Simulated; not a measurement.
## SnS (Pnma): the HSE06 gap against the k mesh of the hybrid

Wanted: the cheapest k mesh of the hybrid that holds the HSE06 gap of SnS (Pnma).

Calculated with the unnamed code; DFT, HSE06, plane waves, PAW.

## Step 1: Set-up

Symmetry: Pnma, No. 62, orthorhombic system. The conventional cell has a = 11.200 Å, b = 3.987 Å, c = 4.334 Å, α = 90.00°, β = 90.00°, γ = 90.00°. Nearest to Sn lie 3 S at 2.63 to 2.67 Å. S has 3 Sn at 2.63 to 2.67 Å nearest. Farther neighbours and most contacts between anions are not listed.

The cell and positions come from the Crystallography Open Database and are kept as given unless a step says otherwise. The default PAW set here is soft_2. Its files were made with PBE.

## Step 2: k mesh of the hybrid: 1×2×2

input.yaml

```yaml
crystal:
  lattice:
    - [11.2, 0.0, 0.0]
    - [0.0, 3.987, 0.0]
    - [0.0, 0.0, 4.334]
  atoms:
    - { symbol: Sn, position: [0.1194, 0.25, 0.1198] }
    - { symbol: Sn, position: [0.3806, 0.75, 0.6198] }
    - { symbol: Sn, position: [0.6194, 0.25, 0.3802] }
    - { symbol: Sn, position: [0.8806, 0.75, 0.8802] }
    - { symbol: S, position: [0.8508, 0.25, 0.4793] }
    - { symbol: S, position: [0.6492, 0.75, 0.9793] }
    - { symbol: S, position: [0.3508, 0.25, 0.0207] }
    - { symbol: S, position: [0.1492, 0.75, 0.5207] }
kpoints:
  mp_grid: { grid: [1, 2, 2] }
  band_path:
    path:
      - [0.0, 0.0, 0.0]
      - [0.5, 0.0, 0.0]
      - [0.5, 0.5, 0.0]
      - [0.0, 0.5, 0.0]
      - [0.0, 0.0, 0.5]
      - [0.5, 0.0, 0.5]
      - [0.5, 0.5, 0.5]
      - [0.0, 0.5, 0.5]
      - [0.0, 0.0, 0.45]
      - [0.0, 0.3333333333, 0.0]
      - [0.0, 0.3, 0.0]
    npoints: 1
hamiltonian:
  xc: hse06
scf:
  occupations: { method: fixed }
  n_extra_bands: 6
output:
  eigenvalues: true
```

The run is started by

```bash
dft run input.yaml --threads 3 --pin off --max-ram 92160MiB --backend cuda --events-out ev --progress --plain --runs-dir out --devices 1 --max-vram 13GiB
```

Numbers of over 12 decimals in the logs are rounded to 6 here.

What it wrote:

```text
scf.n_extra_bands = 6 over 40 filled bands (N_el = 80.0): the run solves 46 bands
exact exchange: scf.exx.singularity resolves to wigner_seitz, which cuts the screened interaction at the faces of the exchange supercell's Wigner-Seitz cell, so that each pair interacts once, at the shortest of its separations (the periodic images that this leaves out come, for a point-like exchange hole, to about 0.028 eV on a filled level). The cut falls within the interaction's reach, and what an exchange supercel [...]
GPUs: using 1 of 1 available (devices: 1).
Engine: dft, x86_64-unknown-linux-gnu
Pseudopotentials: kind: paw
Pseudopotential: Sn, paw, valence charge 14, recommended cutoff 420 eV (normal), Sn.paw
Pseudopotential: S, paw, valence charge 6, recommended cutoff 420 eV (normal), S.paw
Functional definition: HSE06
  parameter a = 0.25
  parameter omega = 0.11/bohr
  exchange = pbe_x - a*pbe_x_sr(omega) + a*exact_x_sr(omega)
  correlation = pbe_c
davidson cushion auto → on  (no smearing: the cushion is to keep the highest requested band from converging to the state above it; pin scf.eigensolver.cushion to override)
concurrent solve slots: 2 of 3 are kept, ahead of what memory takes: no pass of the eigensolver takes more rounds on 2
device memory: the entry about to start is reckoned to put 1.7 GiB on a device that reports 51.8 GiB free (of which the cap on the GPU budget leaves the run 13.0 GiB)
GPU FFT provider: cuFFT
GPU libraries: cuBLAS 13.8.2, cuFFT 12.4.0, cuSOLVER 12.3.4
Crystal: 8 atoms, lattice volume = 193.532 Å³
Basis set: ecut = 420 eV, 3783 PW (Γ)
Bands: 46, of which v1, the nominal top of the filled ones, is band 40 counted from 1 (39 counted from 0)
Symmetry: 8 space group operations
Space group: Pnma (ITA 62), of the structure as read, at distance tolerance 5.8e-5 Å
k-points: 4
Non-local potential: Sn, projectors of the file, l = 0: 2, l = 1: 2, l = 2: 2, l = 3: 2
Non-local potential: S, projectors of the file, l = 0: 2, l = 1: 2, l = 2: 2
PAW form: soft (Blöchl's): semilocal exchange-correlation on the pseudo side does not see the compensation charge
PAW frozen core: Sn, regenerated for the run's functional, and the local potential with it (the file was generated under x = pbe(κ = 0.804, μ = 0.219515), c = pbe(β = 0.066725))
PAW frozen core: S, regenerated for the run's functional, and the local potential with it (the file was generated under x = pbe(κ = 0.804, μ = 0.219515), c = pbe(β = 0.066725))
PAW one-centre angular grid: Sn, 590 points (default); XC on 64 Gauss nodes
PAW one-centre angular grid: S, 110 points (default); XC on 64 Gauss nodes
Initial density: superposition of atomic densities (neutral atoms: chi_scale 0, normalization atom), corrected by the library's trained network
Initial wavefunctions: pseudopotential atomic-orbital guess
GPU buffer pool allocated for 60750 grid points (all kernels)
GPU transforms: local potential and band sums: pruned to the plane-wave sphere, on 75×27×30
Functional: x = pbe(κ = 0.804, μ = 0.219515), c = pbe(β = 0.066725), warm-up for x = pbe(κ = 0.804, μ = 0.219515) + 0.25 (exact − pbe) at short range (hse, ω = 0.207870 Å⁻¹), c = pbe(β = 0.066725); HSE06 as pw.x's `hse` composes it (authors' and Libxc's form: `xc: wpbeh`)
SCF iter   1: F=—  HF=-27707.707176 eV  |F-HF|=—  |Δ(HF+E_count)|=         —  Δρ=4.25e-3  dr2=5.25e-2  ethr=1.77e-3  ⟨swp⟩=8.8  Hψ=835  notcnv=0
preconditioner: auto → none  [insulator: Δε(μ)=1.012 eV  Ē_g=15.806 eV  n_scr=48 (ndim 8)  ℏωp=23.9 eV  f_vac=0.000]
SCF iter   2: F=—  HF=-27707.696277 eV  |F-HF|=—  |Δ(HF+E_count)|=   1.09e-2  Δρ=1.89e-3  dr2=8.83e-3  ethr=6.56e-5  ⟨swp⟩=4.8  Hψ=518  notcnv=0  defer=2
SCF iter   3: F=—  HF=-27707.695349 eV  |F-HF|=—  |Δ(HF+E_count)|=   9.28e-4  Δρ=7.56e-4  dr2=1.79e-3  ethr=1.10e-5  ⟨swp⟩=4.0  Hψ=515  notcnv=0
iter 4 solved again at ethr=1.23e-7 eV; its pass at ethr=2.24e-6 eV (dr2=9.85e-5 eV) is discarded
[...]
SCF iter   3: F=—  HF=-27726.066259 eV  |F-HF|=—  |Δ(HF+E_count)|=   2.35e-2  Δρ=1.13e-3  dr2=3.31e-3  ethr=9.47e-8  ⟨swp⟩=5.8  Hψ=864  notcnv=0
SCF iter   4: F=—  HF=-27726.065285 eV  |F-HF|=—  |Δ(HF+E_count)|=   9.74e-4  Δρ=2.10e-4  dr2=2.45e-4  ethr=9.47e-8  ⟨swp⟩=5.5  Hψ=823  notcnv=0
SCF iter   5: F=—  HF=-27726.065904 eV  |F-HF|=—  |Δ(HF+E_count)|=   6.19e-4  Δρ=1.94e-4  dr2=9.73e-5  ethr=9.47e-8  ⟨swp⟩=4.8  Hψ=674  notcnv=0
SCF iter   6: F=-27726.065880 eV  HF=-27726.065882 eV  |F-HF|=1.47e-6  |Δ(HF+E_count)|=   2.26e-5  Δρ=5.21e-5  dr2=1.38e-5  ethr=9.47e-8  ⟨swp⟩=3.2  Hψ=441  notcnv=0
SCF 2 stopped early in 6 iterations: F = -27726.065880 eV  dr2 = 1.38e-5
hybrid outer 1: dexx = +2.797e-2 eV, tail = 2.80e-4 eV
GPU FFT provider: cuFFT
GPU libraries: cuBLAS 13.8.2, cuFFT 12.4.0, cuSOLVER 12.3.4
GPU buffer pool allocated for 60750 grid points (all kernels)
GPU transforms: local potential and band sums: pruned to the plane-wave sphere, on 75×27×30
Exchange kernel: α = 0.2500, screened, ω = 0.2079 Å⁻¹, Wigner–Seitz truncation, v(0) = 847.7994 eV·Å³, q-mesh 1×2×2, nearest image of the exchange supercell L = 7.97 Å, pair-density grid 48×20×20, without the augmentation charges, whose exchange is taken in its separable form by FFT convolution over the k-point mesh (sized by the pseudopotential files, 75×27×30 at the most), smooth part of the exact exchange by density-matrix convolution in up to 1018.0 MiB of GPU memory as planned if the GPU has room (build and FFT work areas not counted)
Frozen-core exchange: fock
SCF iter   1: F=—  HF=-27726.064362 eV  |F-HF|=—  |Δ(HF+E_count)|=         —  Δρ=4.31e-5  dr2=9.02e-6  ethr=1.75e-6  ⟨swp⟩=3.0  Hψ=415  notcnv=0
preconditioner: auto → none  [insulator: Δε(μ)=1.447 eV  Ē_g=17.811 eV  n_scr=48 (ndim 8)  ℏωp=23.9 eV  f_vac=0.000]
SCF iter   2: F=—  HF=-27726.064380 eV  |F-HF|=—  |Δ(HF+E_count)|=   1.75e-5  Δρ=2.99e-5  dr2=2.47e-6  ethr=9.48e-9  ⟨swp⟩=5.0  Hψ=712  notcnv=0
iter 3 solved again at ethr=1.35e-10 eV; its pass at ethr=2.35e-9 eV (dr2=1.08e-7 eV) is discarded
SCF iter   3: F=—  HF=-27726.064379 eV  |F-HF|=—  |Δ(HF+E_count)|=   5.58e-7  Δρ=1.10e-5  dr2=1.99e-7  ethr=1.35e-10  ⟨swp⟩=3.8  Hψ=979  notcnv=0
eigensolver tolerance schedule: the retry pair's looser diagonalisation over-reported the residual by 0.26 of it (diagonalisation noise at 0.28 of the residual, at the tolerance the schedule requests for it); recorded, not acted on — ethr = c·dr2/N_el stays at c = 1.0e-1
SCF iter   4: F=-27726.064380 eV  HF=-27726.064380 eV  |F-HF|=1.11e-8  |Δ(HF+E_count)|=   8.74e-7  Δρ=3.79e-6  dr2=7.76e-8  ethr=1.07e-10  ⟨swp⟩=5.0  Hψ=692  notcnv=0
SCF 3 converged in 4 iterations: F = -27726.064380 eV  dr2 = 7.76e-8
[...]
hybrid outer 2: dexx = +6.546e-6 eV, tail = 3.17e-7 eV, Δε = 2.06e-3 eV (about 1.07e-4 eV left of the loop's levels)
device memory: the entry about to start is reckoned to put 1.0 GiB on a device that reports 45.8 GiB free (of which the cap on the GPU budget leaves the run 13.0 GiB)
NSCF: frozen V_eff on 11 k-points
hybrid SCF converged: 2 outer / 10 inner (+5 warm-up), last move |dexx| = 6.55e-6 eV, tail = 3.17e-7 eV
Stability not checked: this state was not tested for a lower state beside it, because the functional holds exact exchange (a hybrid, or Hartree-Fock), whose exchange loop this test does not read (fock_operator; see scf.lower_state_search)
Free energy (F): -27726.064378 eV
Frozen-core exchange: fock
Harris-Foulkes:  -27726.064378 eV  (|F-HF|=1.11e-8)
Internal energy: -27726.064378 eV  (E = F + TS)
E sigma→0 (E₀):  -27726.064378 eV
Fermi energy:    7.995996 eV
--- Per-component energies (eV) ---
  E_band       = -540.280235
  E_kinetic    = 1166.654202
  E_local      = -4291.849677  (includes V_loc(G=0)·N_el)
  E_nonlocal   = -20.044617
  E_hartree    = 2453.058046
  E_xc         = -1515.551294
  E_vxc        = -589.782427  (∫ρ·V_xc dr)
  E_exx        = -189.954805  (= α·E_x^exact, valence–valence)
  E_paw        = -19173.567684  (= ΣΔE_a)
  E_vpaw       = -1331.461348  (= ΣTr[D̂ρ^β])
  E_aug_tail   = 0.000005  (compensation charges beyond the density's cutoff)
  E_ewald      = -6155.470652
  E_core_change = 0.662098  (= ΣΔE_core)
  E_smearing   = -0.000000  (= −TS)
  E_closure    = -0.000000  (closes the sum)
  Σ components = -27726.064378   (vs F -27726.064378, Δ=-3.64e-12)
--- Band table (eV) ---
  k-point 0: bands = [... 36 lower, 5.7672, 6.6644, 7.0308, 7.3803, 9.4434, 11.5231, 11.6053, 11.7139, ... 2 higher]
  k-point 1: bands = [... 36 lower, 6.9261, 6.9261, 7.9960, 7.9960, 10.0418, 10.0418, 10.5357, 10.5357, ... 2 higher]
  k-point 2: bands = [... 36 lower, 6.8569, 6.8569, 6.9407, 6.9407, 9.7396, 9.7396, 10.2443, 10.2443, ... 2 higher]
  k-point 3: bands = [... 36 lower, 5.2906, 5.2906, 6.3099, 6.3099, 11.4251, 11.4251, 11.6108, 11.6108, ... 2 higher]
```

Wall time 18 s (1 × NVIDIA H100 80GB HBM3 (shared by 6 runs) with 3 threads of AMD EPYC 7R13 (Zen 3), shared host); peak memory 1.2 GiB; 19 s of CPU time.

The column dr2 measures how far the density is from self-consistency, as an energy; F and HF (Harris–Foulkes) agree once it is small.

Numbers from this step:

```yaml
gap: 1.116 eV
valence_top_at: k = (0.000, 0.000, 0.450)
conduction_bottom_at: k = (0.000, 0.333, 0.000)
least_direct_gap: 1.337 eV
exact_exchange_fraction: 0.25
```

The gap is indirect, with the least direct gap 0.22 eV higher.

## Step 3: k mesh of the hybrid: 2×4×2

input.yaml: that of step 2 with these lines changed.

```diff
@@ -15,3 +15,3 @@
 kpoints:
-  mp_grid: { grid: [1, 2, 2] }
+  mp_grid: { grid: [2, 4, 2] }
   band_path:
```

What it wrote:

```text
[...]
GPUs: using 1 of 1 available (devices: 1).
[...]
GPU FFT provider: cuFFT
GPU libraries: cuBLAS 13.8.2, cuFFT 12.4.0, cuSOLVER 12.3.4
Crystal: 8 atoms, lattice volume = 193.532 Å³
Basis set: ecut = 420 eV, 3783 PW (Γ)
Bands: 46, of which v1, the nominal top of the filled ones, is band 40 counted from 1 (39 counted from 0)
[... 1 set-up line as in the run before ...]
[...]
k-points: 12 of 16
[...]
Fermi energy:    8.030078 eV
[...]
--- Band table (eV; the first three rows and the last of 12) ---
  k-point 0: bands = [... 36 lower, 5.7295, 6.6493, 6.9883, 7.3494, 9.4081, 11.4866, 11.5614, 11.6850, ... 2 higher]
  k-point 1: bands = [... 36 lower, 6.9257, 6.9257, 8.0107, 8.0107, 10.0063, 10.0063, 10.4979, 10.4979, ... 2 higher]
  k-point 2: bands = [... 36 lower, 5.9839, 6.9479, 7.1173, 7.7596, 9.6242, 9.9537, 11.1777, 11.1916, ... 2 higher]
  k-point 11: bands = [... 36 lower, 6.0692, 6.0692, 6.0692, 6.0692, 11.2109, 11.2109, 11.2109, 11.2109, ... 2 higher]
[key lines of the parts left out:]
Free energy (F): -27727.012284 eV
```

Wall time 29 s (1 × NVIDIA H100 80GB HBM3 (shared by 6 runs) with 3 threads); peak memory 1.4 GiB.

This step gave:

```yaml
gap: 1.112 eV
valence_top_at: k = (0.000, 0.000, 0.450)
conduction_bottom_at: k = (0.000, 0.333, 0.000)
least_direct_gap: 1.381 eV
```

The gap is 1.112 eV, −0.004 eV from the run before at this level.

## Step 4: k mesh of the hybrid: 2×4×4

input.yaml: that of step 3 with these lines changed.

```diff
@@ -15,3 +15,3 @@
 kpoints:
-  mp_grid: { grid: [2, 4, 2] }
+  mp_grid: { grid: [2, 4, 4] }
   band_path:
```

What it wrote:

```text
[...]
GPUs: using 1 of 1 available (devices: 1).
[...]
GPU FFT provider: cuFFT
GPU libraries: cuBLAS 13.8.2, cuFFT 12.4.0, cuSOLVER 12.3.4
Crystal: 8 atoms, lattice volume = 193.532 Å³
Basis set: ecut = 420 eV, 3783 PW (Γ)
Bands: 46, of which v1, the nominal top of the filled ones, is band 40 counted from 1 (39 counted from 0)
[... 1 set-up line as in the run before ...]
[...]
k-points: 18 of 32
[...]
Fermi energy:    8.029883 eV
[...]
--- Band table (eV; the first three rows and the last of 18) ---
  k-point 0: bands = [... 36 lower, 5.7343, 6.6519, 6.9949, 7.3515, 9.4107, 11.4878, 11.5609, 11.6945, ... 2 higher]
  k-point 1: bands = [... 36 lower, 6.4186, 6.6869, 7.3596, 7.7070, 9.9264, 10.0062, 11.0615, 11.1997, ... 2 higher]
  k-point 2: bands = [... 36 lower, 6.9185, 6.9185, 8.0114, 8.0114, 9.9985, 9.9985, 10.4901, 10.4901, ... 2 higher]
  k-point 17: bands = [... 36 lower, 6.0616, 6.0616, 6.0616, 6.0616, 11.2141, 11.2141, 11.2141, 11.2141, ... 2 higher]
[key lines of the parts left out:]
Free energy (F): -27727.031583 eV
```

Wall time 40 s (1 × NVIDIA H100 80GB HBM3 (shared by 6 runs) with 3 threads); peak memory 1.5 GiB; 58 s of CPU time.

This step gave:

* gap: 1.125 eV
* valence top at: k = (0.000, 0.000, 0.450)
* conduction bottom at: k = (0.000, 0.333, 0.000)
* least direct gap: 1.388 eV

The gap is 1.125 eV, +0.013 eV from the run before at this level.

## Step 5: The series

Differences are against the last row; a negative gap means that bands overlap, and a run with a band path holds that path's time. Times are wall times on 1 × NVIDIA H100 80GB HBM3 (shared by 6 runs) with 3 threads of AMD EPYC 7R13 (Zen 3), shared host, good to a factor of about two.

| k mesh of the hybrid | gap (eV) | direct gap (eV) | gap error (eV) | energy error (meV/atom) | irreducible k | time |
| --- | --- | --- | --- | --- | --- | --- |
| 1×2×2 | 1.116 | 1.337 | −0.009 | +120.9 | 4 | 18 s |
| 2×4×2 | 1.112 | 1.381 | −0.013 | +2.4 | 12 | 29 s |
| 2×4×4 | 1.125 | 1.388 | +0.000 | +0.0 | 18 | 40 s |

## Step 6: What came out

```json
{
 "1×2×2": "1.116 eV",
 "2×4×2": "1.112 eV",
 "2×4×4": "1.125 eV"
}
```

The gap holds to 0.02 eV from 1×2×2 on, the cheapest setting tried. At 1×2×2 the gap is off by −0.009 eV and the energy by +121 meV/atom. The gap is read over the mesh and added points near the edges, so meshes differ mainly through the density and, for a hybrid, the exchange operator.

[Paths, hosts, dates, memory and timing lines, banners, echoed tables and standing remarks are left out of the program output.]

[Logs are printed without paths, hosts, clocks, repeated set-up lines and the standing remarks that a program may print on its own settings, such as how far it seeks lower states.]

[Runs of the session that timed out or met a known fault of the program may be left out.]

[Cells called generated may have been cut or substituted from an entry of the Crystallography Open Database or the Materials Project.]

[Hosts, paths, dates, database ids (printed as entryN), source tags and the programs' standing remarks are cut or masked in the printed files.]
